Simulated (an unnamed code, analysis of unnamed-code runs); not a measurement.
# LiBr (Fm-3m):V_Li, thermodynamic levels from a 54-atom cell

Charge states of V_Li in LiBr (Fm-3m), set against the band edges. Model: a cell of 54 host atoms with 1 Li taken out.

Main program and level: unnamed code; place-levels on PBE runs: charge-transition levels and formation energies with image-charge correction and potential alignment at the atomic sites.

Most raw output is cut from this account.

## 1. Starting point

The cell holds 53 atoms: 26 Li and 27 Br. Cell: a = 11.686 Å, b = 11.686 Å, c = 11.686 Å, α = 60.0°, β = 60.0°, γ = 60.0°. It derives from LiBr (space group Fm-3m). Nearest the centre at fractional (0.667, 0.667, 0.333): Br28 at 2.75 Å, Br32 at 2.75 Å, Br44 at 2.75 Å, Br34 at 2.75 Å, Br46 at 2.75 Å, Br50 at 2.75 Å, Li35 at 3.90 Å, Li47 at 3.90 Å.

As a file:

```xyz
53
Lattice="0.0000 8.2633 8.2633 8.2633 0.0000 8.2633 8.2633 8.2633 0.0000" Properties=species:S:1:pos:R:3 pbc="T T T"
Li    0.0000    0.0000    0.0000
Br    2.7544    2.7544    2.7544
Li    2.7544    2.7544    0.0000
Br    5.5089    5.5089    2.7544
Li    5.5089    5.5089    0.0000
Br    8.2633    8.2633    2.7544
Li    2.7544    0.0000    2.7544
Br    5.5089    2.7544    5.5089
Li    5.5089    2.7544    2.7544
Br    8.2633    5.5089    5.5089
Li    8.2633    5.5089    2.7544
Br   11.0178    8.2633    5.5089
Li    5.5089    0.0000    5.5089
Br    8.2633    2.7544    8.2633
Li    8.2633    2.7544    5.5089
Br   11.0178    5.5089    8.2633
Li   11.0178    5.5089    5.5089
Br   13.7722    8.2633    8.2633
Li    0.0000    2.7544    2.7544
Br    2.7544    5.5089    5.5089
Li    2.7544    5.5089    2.7544
Br    5.5089    8.2633    5.5089
Li    5.5089    8.2633    2.7544
Br    8.2633   11.0178    5.5089
Li    2.7544    2.7544    5.5089
Br    5.5089    5.5089    8.2633
Li    5.5089    5.5089    5.5089
Br    8.2633    8.2633    8.2633
Li    8.2633    8.2633    5.5089
Br   11.0178   11.0178    8.2633
Li    5.5089    2.7544    8.2633
Br    8.2633    5.5089   11.0178
Li    8.2633    5.5089    8.2633
Br   11.0178    8.2633   11.0178
Li   11.0178    8.2633    8.2633
Br   13.7722   11.0178   11.0178
Li    0.0000    5.5089    5.5089
Br    2.7544    8.2633    8.2633
Li    2.7544    8.2633    5.5089
Br    5.5089   11.0178    8.2633
Li    5.5089   11.0178    5.5089
Br    8.2633   13.7722    8.2633
Li    2.7544    5.5089    8.2633
Br    5.5089    8.2633   11.0178
Li    5.5089    8.2633    8.2633
Br    8.2633   11.0178   11.0178
Li    8.2633   11.0178    8.2633
Br   11.0178   13.7722   11.0178
Li    5.5089    5.5089   11.0178
Br    8.2633    8.2633   13.7722
Br   11.0178   11.0178   13.7722
Li   11.0178   11.0178   11.0178
Br   13.7722   13.7722   13.7722
```

Known beforehand: the electronic dielectric constant, 3.56, and the static one, 12.63, from a response run on this crystal (DFPT, PBEsol) at that run's own cell.

The cell's shortest repeat is 11.7 Å.

## 2. The runs of each charge state

A transition level is the Fermi level at which two charge states cost the same, so each charge needs its own total energy, at its own relaxed structure.

Each atom starts 0.05 Å or so off its site in a random direction: a symmetric start keeps its symmetry, and would miss off-centre moves and Jahn–Teller distortions. Forces are taken at the zone centre alone. The cell holds 1 electron more than the neutral one, with a uniform background that keeps it neutral on the whole.

The sampling was tested on the host first: at the k-points planned (1x1x1 Gamma-centred) its energy lies 0.036 eV an atom from the dense-mesh value, so the final energies take a denser sampling.

One state's input; the others differ in charge, spin, start and seed, and in occupations where the table says so.

qm1.relax_smeared/input.yaml reads:

```yaml
crystal:
  lattice:
    - [0.0, 2.75444022, 2.75444022]
    - [2.75444022, 0.0, 2.75444022]
    - [2.75444022, 2.75444022, 0.0]
  atoms:
    - { symbol: Li, position: [0.0, 0.0, 0.0] }
    - { symbol: Br, position: [0.5, 0.5, 0.5] }
  supercell: [3, 3, 3]
  defects: [{ vacancy: 50 }]
total_charge: -1
basis:
  ecutwfc: 420
  xc_grid: 2
hamiltonian:
  xc: pbe
kpoints:
  mp_grid: { grid: [1, 1, 1] }
scf:
  occupations: { method: fermi_dirac, width: 0.01 }
  max_iter: 80
output:
  forces: true
  charged_corrections: { epsilon: 3.56, static_epsilon: 12.63 }
relax:
  f_tol: 0.01
  max_steps: 80
  random_displacement: { amplitude: 0.05, seed: 3510 }
checkpoint:
  write: "../qm1.relax_smeared.run"
  compress: false
  write_wavefunctions: true
  write_every: 100000
```

Started as:

```console
$ dft run input.yaml --threads 4 --pin off --max-ram 7536MiB --backend cpu --events-out ev --progress --plain --runs-dir out
```

Defect states can disperse in a cell of this size, so the energy is taken again at a 2×2×2 shifted mesh, on the relaxed structure.

The run of this state that the levels use, under PBE:

qm1.point/input.yaml reads:

```yaml
crystal:
  checkpoint: "../qm1.relax_smeared.run"
  host: checkpoint
total_charge: -1
basis:
  ecutwfc: 420
  xc_grid: 2
hamiltonian:
  xc: pbe
kpoints:
  mp_grid: { grid: [2, 2, 2], shift: [0.5, 0.5, 0.5] }
scf:
  occupations: { method: fermi_dirac, width: 0.01 }
  max_iter: 80
output:
  forces: true
  eigenvalues: true
  charged_corrections:
    epsilon: 3.56
    static_epsilon: 12.63
    defect_position: [0.666667, 0.666667, 0.333333]
  eigenstates: { localisation: true }
  populations: true
  band_densities: [{ bands: [v1, v1] }, { bands: [c1, c1] }]
  write_density: true
  write_potential: true
  volumetric_format: npy
checkpoint:
  read: "../qm1.relax_smeared.run"
  write: "../qm1.point.run"
  compress: false
  write_wavefunctions: false
  write_every: 100000
```

Relaxations under PBE at the zone centre alone; times on 4 threads of Arm Neoverse V2, shared host:

```
charge  moment (μB)  occupations    outcome  steps  largest displacement against the far atoms (Å)  time
    −1            0  fermi-dirac  converged      4                                            0.10  15 s
     0            1  fermi-dirac  converged      4                                            0.09  42 s
```

Single points under PBE at a 2×2×2 shifted mesh; times on 4 threads of Arm Neoverse V2, shared host:

```
charge  moment (μB)  occupations    outcome     time
    −1            0  fermi-dirac  converged     67 s
     0            1  fermi-dirac  converged  2.7 min
```

Distances (Å) from the ideal centre to the nearest atoms after relaxation with PBE:

```
charge  moment (μB)       1.       2.       3.       4.       5.       6.
    −1            0  Br 2.85  Br 2.85  Br 2.85  Br 2.85  Br 2.85  Br 2.86
     0            1  Br 2.84  Br 2.84  Br 2.84  Br 2.85  Br 2.85  Br 2.85
```

## 3. place-levels, PBE

A charged cell interacts with its images and the background, and its potential has another zero than the host's. place-levels removes the first by a point-charge model, screened by the static dielectric constant since the ions have relaxed around the charge, and the second by comparing potentials at atoms far from the defect.

The host is a run of the defect-free crystal in the same cutoffs, grids and k-points, so that basis and sampling errors cancel in part in the differences. Its band edges come from a run of the primitive cell that searches the zone for them. Chemical potentials are energies per atom of Li (bcc), run with the same functional and cutoff.

levels.point.yaml reads:

```yaml
host:
  run: host.point.run
  levels_from: { run: edges.point.run }
states: [qm1.point.run, q0_M1.point.run]
geometry_from:
  qm1.point.run: qm1.relax_smeared.run
  q0_M1.point.run: q0_M1.relax_smeared.run
chemical_potentials:
  Li:
    energy: -204.685469
    dataset: "<sha256 of the dataset>"
epsilon: 3.56
static_epsilon: 12.63
vertical:
  - { from: qm1.point.run, to: qm1.point_neutral.run }
```

Started as:

```console
$ dft place-levels levels.point.yaml -- --threads 4 --pin off --max-ram 7536MiB
```

It took 0.21 s on 4 threads of Arm Neoverse V2, shared host.

Levels between the charges placed, in eV above the valence top:

```
     gap (eV)  (0/−1)
PBE      4.91    0.18
```

Corrections by state:

```
charge  moment (μB)  image terms and alignment (eV)  band filling (eV)  ε used  over the lowest of its charge, as the program ranks them, band filling apart (eV)
     0          1.0                           0.000                  -       -                                                                              0.000
    −1          0.0                           0.245                  -   12.63                                                                              0.000
```

The charged structures listed were also run neutral, and place-levels reads from each pair, by the potential or the spins, how wide the charge is by which they differ; that can be the carrier of either run.

```
charge  rms radius (Å)  spread where it is widest against the cell (Å)  wide from (Å)  reading
    −1             6.3                                            3.65           1.65     wide
```

The neutral runs of these pairs need not share the spin of the lowest neutral state, and very wide values only mean spread over the cell.

From the program's caveats on the states, each cut to its opening words:

- charge 0 (1 μB), −1: its alignment with the host at atomic sites is doubtful: the cell is too small to show whether the defect's potential has decayed: take a larger one
- charge −1: it parts from the run at its places by a charge that spreads by about 3.6 Å along one vector (1.7 Å or more is wide), by its potential at epsilon 3.56, taken [...]

The host's formation energy from the elements is -1.546 eV per atom; it sets how far the chemical potentials can move.

Limit set by the element alone; other compounds of these elements are not counted. Chemical potentials from the elements' reference states: Br 0.00 eV, Li -3.09 eV. Formation energies (Br-rich), with the Fermi level at the valence top and at the conduction bottom (gap 4.91 eV):

```
charge  at valence top (eV)  at conduction bottom (eV)  correction included (eV)
     0                 0.91                       0.91                      0.00
    −1                 1.09                      -3.83                      0.24
```

| Fermi level (eV) | lowest formation energy (eV) |
| --- | --- |
| 0.00 | 0.91 |
| 0.45 | 0.64 |
| 0.89 | 0.19 |
| 1.34 | -0.25 |
| 1.79 | -0.70 |
| 2.23 | -1.14 |
| 2.68 | -1.60 |
| 3.13 | -2.04 |
| 3.58 | -2.49 |
| 4.02 | -2.93 |
| 4.47 | -3.38 |
| 4.91 | -3.83 |

Limit set by the element alone; other compounds of these elements are not counted. Chemical potentials from the elements' reference states: Li 0.00 eV, Br -3.09 eV. Formation energies (Li-rich), with the Fermi level at the valence top and at the conduction bottom (gap 4.91 eV):

```
charge  at valence top (eV)  at conduction bottom (eV)  correction included (eV)
     0                 4.00                       4.00                      0.00
    −1                 4.18                      -0.73                      0.24
```

Fermi level (eV), lowest formation energy (eV) and a bar from the least value:
```
     0.00       4.00 ##############################
     0.45       3.73 ############################
     0.89       3.29 #########################
     1.34       2.84 #######################
     1.79       2.39 ####################
     2.23       1.95 #################
     2.68       1.50 ##############
     3.13       1.05 ###########
     3.58       0.60 ########
     4.02       0.16 ######
     4.47      -0.29 ###
     4.91      -0.73
```

## 4. Effect of the sampling

The relaxations' own energies give the levels at their sampling, for comparison.

levels.relax_mesh.yaml reads:

```yaml
host:
  run: host.relax.run
  levels_from: { run: edges.relax.run }
states: [qm1.relax_smeared.run, q0_M1.relax_smeared.run]
chemical_potentials:
  Li:
    energy: -204.685469
    dataset: "<sha256 of the dataset>"
```

Started as:

```console
$ dft place-levels levels.relax_mesh.yaml -- --threads 4 --pin off --max-ram 7536MiB
```

Elapsed: 0.1 s, on 4 threads.

Levels between neighbouring charges, in eV above the valence top:

```
                       gap (eV)  (0/−1)
the zone centre alone      4.91    0.25
 a 2×2×2 shifted mesh      4.91    0.18
```

Going from the zone centre alone to a 2×2×2 shifted mesh moves the levels that carry no band-filling term by up to 0.07 eV and formation energies against the elements by up to 0.10 eV.

## 5. What a wrong or other choice does

A choice is tested by changing it alone.

levels.try0.yaml is levels.point.yaml with these lines changed:

```diff
-epsilon: 3.56
-static_epsilon: 12.63
+epsilon: 500.0
+static_epsilon: 500.0
```

Started as:

```console
$ dft place-levels levels.try0.yaml -- --threads 4 --pin off --max-ram 7536MiB
```

Wall time 0.2 s (4 threads of Arm Neoverse V2, shared host).

The change: a very large dielectric constant, which removes the point-charge term and changes the alignment.

Levels in eV above the valence top; the changed ones are not the defect's:

```
           gap (eV)  (0/−1)
  changed      4.91    0.08
as set up      4.91    0.18
```

The largest shift is 0.10 eV.

## 6. Outcome

```json
{
 "gap of the host": "4.91 eV (PBE)",
 "level (0/minus 1)": "0.18 eV above the valence top",
 "lowest of the charges placed, just above the valence top (0.02 eV)": "0",
 "lowest of the charges placed, just below the conduction bottom (0.02 eV)": "−1",
 "lowest formation energy at mid-gap of the charges run, Br-rich": "-1.37 eV",
 "lowest formation energy at mid-gap of the charges run, Li-rich": "1.72 eV"
}
```

Of the charges placed (−1 and 0), the lowest changes at 0.18 eV (0/−1) above the valence top, in a gap of 4.91 eV. (0/−1) lies nearer to a band edge than the share of the finite-size correction in it (0.24 eV), and that correction holds for a localised charge alone. Charges above 0 and below −1 were not placed, so these runs say nothing of levels that involve them. States placed: 0 at 1 μB; −1 at 0 μB. Other spin states or structures, where not listed, weren't placed. Going from the zone centre alone to a 2×2×2 shifted mesh moves the levels that carry no band-filling term by up to 0.07 eV and formation energies against the elements by up to 0.10 eV. The program doubts the alignment of potentials for at least one state, a sign that the cell is small. Keep in mind: PBE makes the gap too small and tends to spread out bound carriers.

[Logs are printed without paths, hosts, clocks, repeated set-up lines and the standing remarks that a program may print on its own settings, such as how far it seeks lower states.]

[Hosts, paths, dates, database ids (printed as entryN), source tags and the programs' standing remarks are cut or masked in the printed files.]

[Where a table of states has a column of steps, it counts the stored structures, which are thinned; the runs took as many ionic steps or more.]

[A defect's name tells the site on which it was built; relaxed atoms can leave that site.]

[For some hosts the program warned that the k-mesh of the response run may be too coarse for force constants and the static dielectric constant; such warnings are not shown here.]
